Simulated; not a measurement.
# Collinear magnetic orders of GdCl3, part 2 of 2

Aim: find out whether GdCl3 carries moments, and which collinear order costs least.

Plane-wave spin-polarised DFT; first run at PBEsol with U = 6 eV on Gd f; each input names its own settings.

So far. Step 3 (Order 2, typed as antiferro q=(0,0,1/2) +−+−): The run ends antiferromagnetic, with moments up to 6.99 μB. Step 4 (Start 3: antiferro +−): The run ends antiferromagnetic, with moments up to 6.99 μB, 0.240 meV an atom above the first run in free energy.

## 5. Run 4 (antiferro q=(0,1/2,0) +−+−)

Level of this step: PBEsol with U = 6 eV on Gd f; plane-wave spin-polarised DFT, collinear, default PAW files, self-consistent single point.

The cell is doubled to 16 atoms to hold this order.

The input, input.yaml:

```yaml
crystal:
  lattice:
    - [7.363, 0.0, 0.0]
    - [-7.363, 12.7530900962, 0.0]
    - [0.0, 0.0, 4.105]
  atoms:
    - { symbol: Gd, position: [0.3333333333, 0.3333333334, 0.25], spin: 7.0 }
    - { symbol: Gd, position: [0.3333333333, 0.8333333333, 0.25], spin: -7.0 }
    - { symbol: Gd, position: [0.6666666667, 0.1666666666, 0.75], spin: 7.0 }
    - { symbol: Gd, position: [0.6666666667, 0.6666666666, 0.75], spin: -7.0 }
    - { symbol: Cl, position: [0.39, 0.15135, 0.25] }
    - { symbol: Cl, position: [0.39, 0.65135, 0.25] }
    - { symbol: Cl, position: [0.0873, 0.195, 0.75] }
    - { symbol: Cl, position: [0.0873, 0.695, 0.75] }
    - { symbol: Cl, position: [0.6973, 0.04365, 0.25] }
    - { symbol: Cl, position: [0.6973, 0.54365, 0.25] }
    - { symbol: Cl, position: [0.61, 0.34865, 0.75] }
    - { symbol: Cl, position: [0.61, 0.84865, 0.75] }
    - { symbol: Cl, position: [0.9127, 0.305, 0.25] }
    - { symbol: Cl, position: [0.9127, 0.805, 0.25] }
    - { symbol: Cl, position: [0.3027, 0.45635, 0.75] }
    - { symbol: Cl, position: [0.3027, 0.95635, 0.75] }
magnetization:
  spin_polarized: true
kpoints:
  mp_grid: { grid: [4, 2, 8] }
hamiltonian:
  xc: pbesol
  hubbard: { sites: [{ species: Gd, l: f, u_eff: 6.0 }] }
scf:
  occupations: { method: fermi_dirac, width: 0.1 }
  lower_state_search: "off"
checkpoint:
  write: ground.run
  compress: false
  write_wavefunctions: false
  write_every: 100000
```

On the command line:

```
$ dft run input.yaml --threads 4 --pin off --max-ram 15360MiB --backend cpu --events-out ev --progress --plain --runs-dir out
```

Numbers of over 12 decimals in the logs are rounded to 6 here.

Log:

```text
[...]
Crystal: 16 atoms, lattice volume = 385.464 Å³
Basis set: ecut = 420 eV, 7535 PW (Γ)
Bands: 111, of which v1, the nominal top of the filled ones, is band 78 counted from 1 (77 counted from 0)
Symmetry: 4 space group operations
[...]
k-points: 30 of 64
[...]
Starting moments: Σ|m| = 28 μB on 4 of 16 sites
[...]
Free energy (F): -49677.603542 eV
[...]
Internal energy: -49677.603542 eV  (E = F + TS)
E sigma→0 (E₀):  -49677.603542 eV
Fermi energy:    7.273985 eV
[...]
Occupation matrices written to <dir>
[key lines of the parts left out:]
SCF converged after 17 iterations
Magnetization: 0.0000 μB (78.0000 up, 78.0000 down)
```

Run time: 2.4 min. Hardware: 4 threads of Arm Neoverse V1, shared host; peak memory 2.9 GiB; 9.2 min of CPU time.

The run ends antiferromagnetic, with moments up to 6.99 μB, 0.0695 meV an atom above the first run in free energy.

## 6. Run 5 (antiferro q=(0,1/2,0) +−−+)

The cell is doubled to 16 atoms to hold this order.

Changes to input.yaml since step 5:

```diff
@@ -8,4 +8,4 @@
     - { symbol: Gd, position: [0.3333333333, 0.8333333333, 0.25], spin: -7.0 }
-    - { symbol: Gd, position: [0.6666666667, 0.1666666666, 0.75], spin: 7.0 }
-    - { symbol: Gd, position: [0.6666666667, 0.6666666666, 0.75], spin: -7.0 }
+    - { symbol: Gd, position: [0.6666666667, 0.1666666666, 0.75], spin: -7.0 }
+    - { symbol: Gd, position: [0.6666666667, 0.6666666666, 0.75], spin: 7.0 }
     - { symbol: Cl, position: [0.39, 0.15135, 0.25] }
```

Log:

```text
[...]
Crystal: 16 atoms, lattice volume = 385.464 Å³
Basis set: ecut = 420 eV, 7535 PW (Γ)
Bands: 111, of which v1, the nominal top of the filled ones, is band 78 counted from 1 (77 counted from 0)
Symmetry: 4 space group operations
[...]
k-points: 30 of 64
[...]
Starting moments: Σ|m| = 28 μB on 4 of 16 sites
[...]
Free energy (F): -49677.602261 eV
[...]
Internal energy: -49677.602261 eV  (E = F + TS)
E sigma→0 (E₀):  -49677.602261 eV
Fermi energy:    7.286242 eV
[...]
Occupation matrices written to <dir>
[key lines of the parts left out:]
SCF converged after 18 iterations
Magnetization: 0.0000 μB (78.0000 up, 78.0000 down)
```

It took 2.7 min on 4 threads; peak memory 2.8 GiB.

The run ends antiferromagnetic, with moments up to 6.99 μB, 0.150 meV an atom above the first run in free energy.

## 7. Energies of the orders

Lowest of the starts tried; no proof of the ground state. Ranking, by row:

```csv
typed order,final state,order kept,energy over the lowest (meV an atom),energy (meV a magnetic atom),largest moment (μB),net moment (μB a cell),atoms
ferro ++,ferromagnetic,yes,0,0,6.989,14,8
"antiferro q=(0,0,1/2) +-+-",antiferromagnetic,yes,0.046,0.185,6.989,0,16
"antiferro q=(0,1/2,0) +-+-",antiferromagnetic,yes,0.069,0.278,6.989,0,16
"antiferro q=(0,1/2,0) +--+",antiferromagnetic,yes,0.15,0.598,6.989,0,16
antiferro +-,antiferromagnetic,yes,0.24,0.96,6.988,0,8
```

## 8. Do the couplings give these energies?

Couplings from a run on the lowest state (constrained moments), the nearest shells, then any above a tenth of the largest J:

```csv
pair,distance (Å),mean J (meV),range within the shell (meV)
Gd–Gd,4.11,-0.0287,0
Gd–Gd,4.72,0.0952,0
Gd–Gd,7.36,-2.3e-4,0
Gd–Gd,7.48,0.00217,0
Gd–Gd,8.21,-5.2e-4,0
Gd–Gd,8.43,-0.00269,0
Gd–Gd,8.75,1.0e-5,0
Gd–Gd,10.50,-5.0e-5,0
```

With E = −Σ J e·e over ordered pairs, summed pair by pair out to 11.11 Å, the orders cost (meV a magnetic atom):

```csv
typed order,self-consistent,from the couplings
ferro ++,0.0,0.0
"antiferro q=(0,0,1/2) +-+-",0.2,0.4
"antiferro q=(0,1/2,0) +-+-",0.3,0.3
"antiferro q=(0,1/2,0) +--+",0.6,0.7
antiferro +-,1.0,1.2
```

## 9. Outcome

* lowest state found: ferromagnetic (typed ferro ++)
* largest site moment in that state: 6.99 μB
* net moment a cell in that state: 14 μB
* next state: antiferromagnetic, 0.185 meV a magnetic atom higher

Of the runs that finished, the ferromagnetic state from the start «ferro ++» lies lowest, with moments up to 6.99 μB, 0.18 meV a magnetic atom below the next, an antiferromagnetic state. The two lowest states lie so close that the mesh, the functional or spin–orbit coupling could swap them. The moments on Gd change by no more than 1 % between the orders, so they keep their size. The couplings rank the orders otherwise than the self-consistent runs; why was not tested.

To bear in mind: Only 5 distinct collinear end states were compared; further patterns, canted and longer-period orders are not in the ranking. The cell is a database entry; whether it is the phase that this substance takes at low temperature was not checked, so the results belong to this structure alone. The program's own search for lower states was off in the run that this rests on. The 4f shell is half filled, so it carries no orbital moment to first order.

[Logs and program files are shortened in this print: banners, set-up blocks, solver, clock and traceback lines can be left out without a mark of their own.]

[Logs are printed without paths, hosts, clocks, repeated set-up lines and the standing remarks that a program may print on its own settings, such as how far it seeks lower states.]

[Hosts, paths, dates, database ids (printed as entryN), source tags and the programs' standing remarks are cut or masked in the printed files.]

[Where a cell is said to come from a database of computed structures, the database is the Materials Project.]
